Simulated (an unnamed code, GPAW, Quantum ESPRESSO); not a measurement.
# Bands by layer and vacuum level of bilayer T-TaS2, part 2 of 9

Aim: the bands that angle-resolved photoemission would see on bilayer T-TaS2, and the vacuum level. The plain 1×1 cell leaves out the charge-density wave that the real sheet forms. Spin–orbit coupling is left out of the bands unless a step names it.

unnamed code, Quantum ESPRESSO 7.5 and GPAW 26.7.0; DFT, PBEsol, plane-wave PAW, default files, scalar-relativistic (the session's first sound run).

So far, work function, upper face (eV): step 3 (relaxation) 5.12.

## Step 4: Bands by layer

This is the main run. States are solved along the surface zone's path and weighed by where they lie along the normal, since photoemission sees the top layers.

The input, input.yaml:

```yaml
crystal:
  lattice:
    - [3.3200000003, 0.0, 0.0]
    - [-1.6600000001, 2.8752043408, 0.0]
    - [0.0, 0.0, 24.1450000001]
  atoms:
    - { symbol: S, position: [0.0, 0.0, 0.6819263699] }
    - { symbol: Ta, position: [0.3333333333, 0.6666666667, 0.6183079183] }
    - { symbol: S, position: [0.6666666667, 0.3333333333, 0.5551559243] }
    - { symbol: S, position: [0.3333333333, 0.6666666667, 0.4448440757] }
    - { symbol: Ta, position: [0.6666666667, 0.3333333333, 0.3816920817] }
    - { symbol: S, position: [0.0, 0.0, 0.3180736301] }
kpoints:
  mp_grid: { grid: [12, 12, 1] }
scf:
  occupations: { method: fermi_dirac, width: 0.02 }
  n_extra_bands: 8
hamiltonian:
  xc: pbesol
  pseudopotentials: { kind: paw }
output:
  forces: true
  write_potential: true
  volumetric_format: []
  efg: { contact_densities: true }
  dos:
    projected: true
    de: 0.05
    e_range: [-30, 12]
    method: { smearing: { sigma: 0.12, scheme: gaussian } }
  eigenstates:
    kpoints:
      - [0.33333333, 0.33333333, 0.0]
      - [0.31666667, 0.31666667, 0.0]
      - [0.3, 0.3, 0.0]
      - [0.28333333, 0.28333333, 0.0]
      - [0.26666667, 0.26666667, 0.0]
      - [0.25, 0.25, 0.0]
      # [... 40 more points ...]
      - [0.36666667, 0.26666667, 0.0]
      - [0.35, 0.3, 0.0]
    e_range: [-8.0, 6.0]
    unfold:
      supercell_matrix: [[1, 0, 0], [0, 1, 0], [0, 0, 1]]
      layers:
        axis: 3
        edges: [0.152408, 0.413268, 0.413368, 0.586631, 0.586731, 0.847591]
```

Command:

```console
$ dft run input.yaml --threads 8 --pin off --max-ram 14336MiB --backend cpu --events-out ev --progress --plain --runs-dir out
```

Numbers of over 12 decimals in the logs are rounded to 6 here.

The log of the run:

```text
[...]
Ta: output.efg is read without spin–orbit coupling, which moves field gradients at and beside such atoms by some per cent and up to a factor of two; PAW files take it under magnetization.noncollinear and magnetization.spin_orbit
[...]
Crystal: 6 atoms, lattice volume = 230.480 Å³
Basis set: ecut = 420 eV, 4557 PW (Γ), exchange–correlation on 48×48×324 points (8 copies of the dense FFT grid, shifted against one another)
Bands: 33, of which v1, the nominal top of the filled ones, is band 25 counted from 1 (24 counted from 0)
Symmetry: 12 space group operations
[...]
k-points: 19 of 144
[...]
SCF iter   1: F=—  HF=-23159.050819 eV  |F-HF|=—  |Δ(HF+E_count)|=         —  Δρ=4.49e-3  dr2=9.93e-2  ethr=1.77e-3  ⟨swp⟩=8.8  Hψ=3469  notcnv=0  defer=2
[...]
SCF iter   6: F=-23159.033655 eV  HF=-23159.033655 eV  |F-HF|=8.73e-8  |Δ(HF+E_count)|=   6.43e-7  Δρ=4.28e-6  dr2=3.67e-8  ethr=2.00e-10  ⟨swp⟩=18.8  Hψ=5942  notcnv=0
SCF 1 converged in 6 iterations: F = -23159.033655 eV  dr2 = 3.67e-8
[...]
SCF converged after 6 iterations
Free energy (F): -23159.033655 eV
[...]
Internal energy: -23159.029923 eV  (E = F + TS)
E sigma→0 (E₀):  -23159.031789 eV
Entropy (-TS):   -0.003732 eV (-0.622 meV/atom)
Fermi energy:    2.608198 eV
[...]
--- Forces (eV/Å), atoms counted from 1 ---
  atom   1  S     -0.00000000     0.00000000     0.07378481
  atom   2  Ta     0.00000000     0.00000000     0.14553694
  atom   3  S      0.00000000     0.00000000     0.04275277
  atom   4  S     -0.00000000     0.00000000    -0.04275277
  atom   5  Ta     0.00000000     0.00000000    -0.14553694
  atom   6  S      0.00000000     0.00000000    -0.07378481
  max |Σ_I F_I| component: 1.39e-17 eV/Å
--- PAW observables at the nuclei: V_zz in 10²¹ V/m², potentials from the cell's mean, atoms counted from 1 ---
  atom   1  S  V_zz =    -1.718217   η = 0.0000   by run symmetry: allowed
            electrostatic potential = -1628.460095 V   contact ρ = 19702.609458 e/Å³
  atom   2  Ta V_zz =   -17.401250   η = 0.0000   by run symmetry: allowed
            electrostatic potential = -14479.196664 V   contact ρ = 8144163.018083 e/Å³
  atom   3  S  V_zz =    -0.591795   η = 0.0000   by run symmetry: allowed
            electrostatic potential = -1628.372817 V   contact ρ = 19702.882724 e/Å³
  atom   4  S  V_zz =    -0.591795   η = 0.0000   by run symmetry: allowed
            electrostatic potential = -1628.372817 V   contact ρ = 19702.882724 e/Å³
  atom   5  Ta V_zz =   -17.401250   η = 0.0000   by run symmetry: allowed
            electrostatic potential = -14479.196664 V   contact ρ = 8144163.018083 e/Å³
  atom   6  S  V_zz =    -1.718217   η = 0.0000   by run symmetry: allowed
            electrostatic potential = -1628.460095 V   contact ρ = 19702.609458 e/Å³
--- Band table (eV; the first three rows and the last of 19) ---
  k-point 0: bands = [... 21 lower, 1.9240, 2.0603, 2.0603, 2.7610, 2.7610, 2.7862, 2.7862, 2.8625, ... 4 higher]
  k-point 1: bands = [... 21 lower, 1.2096, 1.4796, 1.6095, 2.7350, 2.8647, 3.2072, 3.2513, 3.2882, ... 4 higher]
  k-point 2: bands = [... 21 lower, 0.9268, 1.0017, 1.0611, 2.4170, 2.6200, 3.7037, 3.8173, 3.9301, ... 4 higher]
  k-point 18: bands = [... 21 lower, -0.9641, -0.4556, -0.4556, 3.9880, 4.1043, 4.1043, 4.3317, 4.3317, ... 4 higher]
```

Wall time 3.7 s (8 threads of AMD EPYC 7B13 (Zen 3), shared host); peak memory 0.94 GiB.

Numbers from this step:

```
free energy                                    : -23159.0337 eV
energy at zero smearing                        : -23159.0318 eV
smearing term TS                               : 0.003732 eV
Fermi energy                                   : 2.608 eV
zero of energy                                 : Fermi level
share of occupied states in no projected shell : 0.0116 of the occupied states in the window
DOS at the Fermi level                         : 2.666 states/eV/cell
work function, upper face                      : 5.152 eV
work function, lower face                      : 5.152 eV
```

A(k,E), total over k along the path and E. Zero: Fermi level.

Ten even steps from '_' (0.0 eV⁻¹) to '@' (7.7 eV⁻¹), each cell a mean:
```
__..::::::::::::::::..______..::::::..______::----....::____
____--====++::__________________________..--==----==--______
__--..______::::____________________..==**++::..::--++**::__
**::__________::::..____________::==**==..____________::++##
****==::::........::::______::==++==..__________________::++
__..==++++------====++--::--++==..____________________..::__
________..--========++@@@@@@++::____________________..::____
______________________..::....::--::..____________::::______
______________________**##**..____..::--::::....::..________
__________________::++--__::++--..____..::::::::..__________
__________..----==++==::::::====++**==----------..__________
______..::::....--==..______..==::::====::......--::..______
::::::::::..::--==......__......::____..--====--==++--::::::
======----++++==....__..::..__..==--::......______::========
++++==++**--..::==--==######++--::++--==++**++++++++++++==++
..::==++--::--::::::--..__..----::::==::::::::::----::--::..
::==--..::==++--::..__________..::::----::::::::----::--==::
@@++==--====::::::..__________..::::----::::::::::::----==@@
::======::....::..__..::::::....__..::--::____________..--::
________________..::..______......______..--..__....--::____
______________________........______________::----::..______
____________________________________________________________
```
Columns: k along the path (Å⁻¹) from 0 to 2.99; rows upwards: E (eV) from -7.7 to 3.61.

A(k,E), top over k along the path and E. Zero: Fermi level.

Ten even steps from '0' (0.01 eV⁻¹) to '9' (3.10 eV⁻¹), each cell a mean:
```
011221222210001221000024311100
003455200000000000001454453000
031000220000000000146521245620
620000022100000024641000000267
664221111210001354100000000025
014543233442125410000000000120
000013444459994200000000001200
000000000001211232100000022000
000000000004541001222111210000
000000000142014310012222100000
000000223431113344322222100000
000112112310000312332111210000
111110233111011110002333342111
333224431101210132110000013444
444652023346764323234444444544
113321221231002211312222222311
121124532100000122242222221221
743343222100000122221111112236
122211110012221101122000000121
000000001110001110001210012100
000000000001110000000022210000
000000000000000000000000000000
```
Columns: k along the path (Å⁻¹) from 0 to 2.99; rows upwards: E (eV) from -7.7 to 3.61.

A(k,E), middle over k along the path and E. Zero: Fermi level.

Values in eV⁻¹, 12 rows by 16 columns, each cell a mean:
```
0.12 0.41 0.51 0.46 0.37 0.25 0.05 0.13 0.39 0.24 0.07 0.24 0.29 0.32 0.33 0.07
0.35 0.11 0.07 0.29 0.27 0.05 0.03 0.03 0.09 0.37 0.59 0.28 0.08 0.17 0.50 0.45
0.78 0.75 0.38 0.32 0.55 0.57 0.32 0.48 0.88 0.53 0.09 0.02 0.01 0.02 0.08 0.63
0.04 0.17 0.59 0.68 0.71 0.98 1.15 1.07 0.47 0.10 0.03 0.02 0.02 0.11 0.43 0.09
0.02 0.02 0.03 0.05 0.07 0.31 1.61 0.90 0.23 0.48 0.47 0.35 0.33 0.48 0.07 0.02
0.03 0.03 0.13 0.58 0.85 1.39 0.49 1.05 1.15 0.94 0.66 0.87 0.89 0.13 0.03 0.03
0.43 0.56 0.70 0.60 1.04 0.63 0.17 0.35 0.89 0.66 1.03 0.90 0.91 1.10 0.54 0.42
1.06 1.03 1.09 1.18 0.89 0.63 1.12 0.78 0.82 1.04 0.83 1.00 0.71 1.08 1.27 1.03
0.76 1.36 1.06 0.85 0.61 0.57 0.26 0.47 0.54 0.69 0.60 0.53 0.76 0.69 1.14 0.82
2.00 0.85 1.31 0.96 0.38 0.18 0.08 0.12 0.27 0.58 0.95 0.76 0.79 0.85 0.83 1.91
0.41 0.82 0.25 0.24 0.42 0.38 0.30 0.34 0.40 0.42 0.50 0.64 0.28 0.45 0.82 0.47
0.03 0.03 0.02 0.02 0.02 0.08 0.23 0.15 0.03 0.02 0.02 0.17 0.54 0.39 0.07 0.03
```
Columns: k along the path (Å⁻¹) from 0 to 2.99; rows upwards: E (eV) from -7.7 to 3.61.

Peaks of A(k,E) at the labelled points: for each region the eleven nearest the zero at most, each over 6 % of that point's highest, and the highest may be left out; weight and spread sum the levels within three half widths or 0.3 eV, so near peaks share levels. Peaks of the spectral function, the first 40 of 81 rows:

```
point  weight on  E (eV)  A (1/eV)  weight near the peak  rms spread of levels (eV)
    K      total   -5.62      12.2                     3                      0.015
    K      total    -5.3     10.18                     3                       0.05
    K      total   -4.06     8.285                     2                          0
    K      total   -3.58      8.36                     2                      0.007
    K      total   -3.06     8.211                     2                          0
    K      total     1.5     10.23                     5                      0.137
    K      total    1.72     9.679                     5                      0.157
    K      total     1.9     5.704                     3                      0.087
    K        top   -5.62      2.65                 0.608                      0.012
    K        top   -5.32     4.278                 1.622                      0.148
    K        top   -4.06     2.356                 0.558                          0
    K        top   -3.58     3.955                 0.971                      0.007
    K        top   -3.06     1.882                 0.445                          0
    K        top     1.5     4.239                 2.031                      0.135
    K        top    1.72     3.994                 2.073                      0.156
    K        top     1.9     2.287                 1.225                      0.087
    K     middle   -5.62     6.892                 1.783                      0.016
    K     middle    -5.2     3.078                  0.73                       0.02
    K     middle   -4.06     3.569                 0.883                          0
    K     middle   -3.58     0.448                 0.058                      0.007
    K     middle   -3.06     4.442                 1.109                          0
    K     middle     1.4      1.69                 0.594                      0.058
    K     middle    1.48     1.773                 0.936                      0.145
    K     middle    1.72     1.686                 0.851                      0.159
    K     middle     1.9     1.127                 0.549                       0.09
    Γ      total   -6.86     4.009                     1                          0
    Γ      total   -5.96     4.025                     1                          0
    Γ      total   -3.82     15.07                     4                      0.019
    Γ      total   -3.22     4.308                     1                          0
    Γ      total   -1.88     4.065                     1                          0
    Γ      total   -0.68     10.29                     4                      0.068
    Γ      total   -0.56     10.39                     4                      0.068
    Γ      total    0.18     17.46                     5                      0.037
    Γ      total    0.82     4.356                     1                          0
    Γ        top   -6.86     1.281                 0.319                          0
    Γ        top   -5.96     1.603                 0.399                          0
    Γ        top   -3.82     5.466                 1.452                      0.019
    Γ        top   -3.22     1.399                 0.322                          0
    Γ        top   -1.88     1.361                 0.335                          0
    Γ        top   -0.68     2.789                 1.087                      0.068
```

The DOS has structure finer than the step of the table below, so its rows give means over 1 eV, whole bins alone (the curve runs from -16.8 to 3.42 eV). Peaks (eV: height): total -13.1: 8.25, -5.2: 6.08, -3.9: 8.78, -2.6: 6.47; S 3p -5.2: 4.18, -4.7: 3.81, -3.9: 5.47, -2.6: 5.28; Ta 5d -3.8: 3.10, 0.2: 2.72, 2.5: 3.70, 3.0: 4.11; S 3s -13.1: 6.59; Ta 6p* -5.2: 0.150, -3.7: 0.142, -2.6: 0.159, 1.6: 0.143.

* holds the states left over by the projection beside any projected weight of its own. The DOS by E, zero at the Fermi level; means over each step; values in states/eV/cell:

```
E (eV)  total     S 3p    Ta 5d    S 3s   Ta 6p*    Ta 6s
   -16      0        0        0       0        0        0
   -15  0.348  0.00824   8.1e-4   0.203  0.00107    0.134
   -14   1.46   0.0546   0.0647   0.999   0.0123    0.331
   -13   5.99    0.117    0.798    4.83   0.0555    0.179
   -12  0.195  0.00387  0.00799   0.178  0.00271  0.00137
   -11      0        0        0       0        0        0
   -10      0        0        0       0        0        0
    -9      0        0        0       0        0        0
    -8      0        0        0       0        0        0
    -7  0.790    0.462    0.209  0.0225  0.00836   0.0884
    -6   3.08     1.92    0.756   0.128   0.0411    0.234
    -5   5.17     3.50     1.27   0.166    0.116    0.126
    -4   6.40     3.98     2.05   0.201    0.110   0.0609
    -3   4.56     3.46    0.780   0.168    0.116   0.0404
    -2   3.59     2.97    0.465  0.0615   0.0828   0.0132
    -1   1.30    0.595    0.637  0.0231   0.0347   0.0106
     0   2.58    0.742     1.71  0.0277   0.0811   0.0147
     1   2.68    0.905     1.66  0.0109   0.0888   0.0199
     2   3.19    0.700     2.32  0.0147    0.104   0.0492
```

Sums over each group's atoms; a table of it gives point samples, which can step over narrow peaks. DOS of the group against E, zero at the Fermi level; 7 of 10 lines; values in states/eV:

```
E (eV)  other layers: S 3p  layer 1: S 3p  layer 3: S 3p  layer 2: Ta 5d  other layers: Ta 5d  other layers: S 3s  layer 1: S 3s
   -16                   0              0              0               0                    0                   0              0
   -15             0.00170        0.00118         5.2e-4          9.4e-5               9.4e-5              0.0705         0.0226
   -14              0.0268         0.0107         0.0161          0.0160               0.0160               0.430          0.167
   -13              0.0675         0.0314         0.0360           0.548                0.548                2.95           1.48
   -12                   0              0         1.3e-6               0                    0              8.0e-5         4.1e-5
   -11                   0              0              0               0                    0                   0              0
   -10                   0              0              0               0                    0                   0              0
    -9                   0              0              0               0                    0                   0              0
    -8                   0              0              0               0                    0                   0              0
    -7               0.180         0.0685          0.112          0.0818               0.0818             0.00638        0.00426
    -6                1.09          0.367          0.725           0.439                0.439              0.0670         0.0346
    -5                1.57          0.926          0.644           0.484                0.484              0.0544         0.0313
    -4                2.45           1.40           1.05            1.20                 1.20               0.131         0.0876
    -3                1.40          0.615          0.788           0.270                0.270              0.0743         0.0240
    -2                1.49          0.748          0.741           0.175                0.175              0.0197        0.00835
    -1               0.235          0.120          0.115           0.275                0.275              0.0103        0.00535
     0               0.375          0.192          0.183           0.918                0.918              0.0150        0.00700
     1               0.519          0.261          0.258           0.913                0.913             0.00732        0.00167
     2               0.342          0.187          0.155           0.992                0.992             0.00714        0.00370
     3               0.225          0.124          0.101            1.65                 1.65              0.0103        0.00527
```

This run's widths, added to any smearing of the DOS itself: Gaussian 0.3 eV, Lorentzian 0.2 eV. The intensity by binding energy, zero at the Fermi level; values in % of the maximum within 13 eV:

```
binding energy (eV)  21.2 eV  40.8 eV  1253.6 eV  1486.7 eV  8047.8 eV
               -1.0     1.15     1.19      0.860      0.859      0.644
               -0.5     2.75     2.94       2.00       2.02       1.56
                0.0     23.6     25.9       16.6       17.0       13.7
                0.5     34.6     37.6       24.5       25.0       19.8
                1.0     22.4     23.6       16.1       16.3       12.4
                1.5     22.0     20.2       16.7       16.0       9.91
                2.0     31.3     25.8       24.6       22.9       12.1
                2.5     45.1     38.5       36.2       34.0       19.4
                3.0     41.0     36.6       33.2       31.6       19.5
                3.5     74.8     73.7       57.4       56.3       39.2
                4.0     89.9     89.5       68.4       67.3       47.4
                4.5     57.0     55.9       43.8       42.9       30.0
                5.0     53.8     51.1       41.8       40.5       27.4
                5.5     50.7     48.4       40.6       39.5       28.1
                6.0     36.5     35.3       29.4       28.8       21.9
                6.5     23.8     23.2       19.2       18.8       14.8
                7.0     9.40     9.23       7.55       7.43       5.91
                7.5     1.89     1.90       1.62       1.59       1.24
                8.0    0.992     1.04      0.936      0.918      0.718
                8.5    0.671    0.747      0.717      0.705      0.568
                9.0    0.497    0.605      0.630      0.621      0.519
                9.5    0.389    0.538      0.617      0.610      0.532
               10.0    0.314    0.524      0.671      0.665      0.605
               10.5    0.260    0.570      0.818      0.812      0.766
               11.0    0.220    0.715       1.14       1.14       1.10
               11.5        -     1.11       1.95       1.94       1.92
               12.0        -     2.66       5.17       5.16       5.17
               12.5        -     20.5       42.9       42.7       42.9
               13.0        -     57.3        102        102        102
               13.5        -     32.0       59.1       59.1       60.8
               14.0        -     8.30       20.0       20.0       22.7
               14.5        -     4.35       12.3       12.3       15.0
               15.0        -     1.63       4.49       4.49       5.53
               15.5        -    0.560       1.16       1.16       1.28
               16.0        -    0.358      0.670      0.668      0.706
               16.5        -    0.263      0.465      0.464      0.479
```

(Continued in part 3 of 9.)

[Logs are printed without paths, hosts, clocks, repeated set-up lines and the standing remarks that a program may print on its own settings, such as how far it seeks lower states.]

[Hosts, paths, dates, database ids (printed as entryN), source tags and the programs' standing remarks are cut or masked in the printed files.]

[Maps of the electrostatic potential energy from the unnamed code leave out the sawtooth potential of an applied field or a dipole correction, so their vacuum need not be flat; work functions include it.]
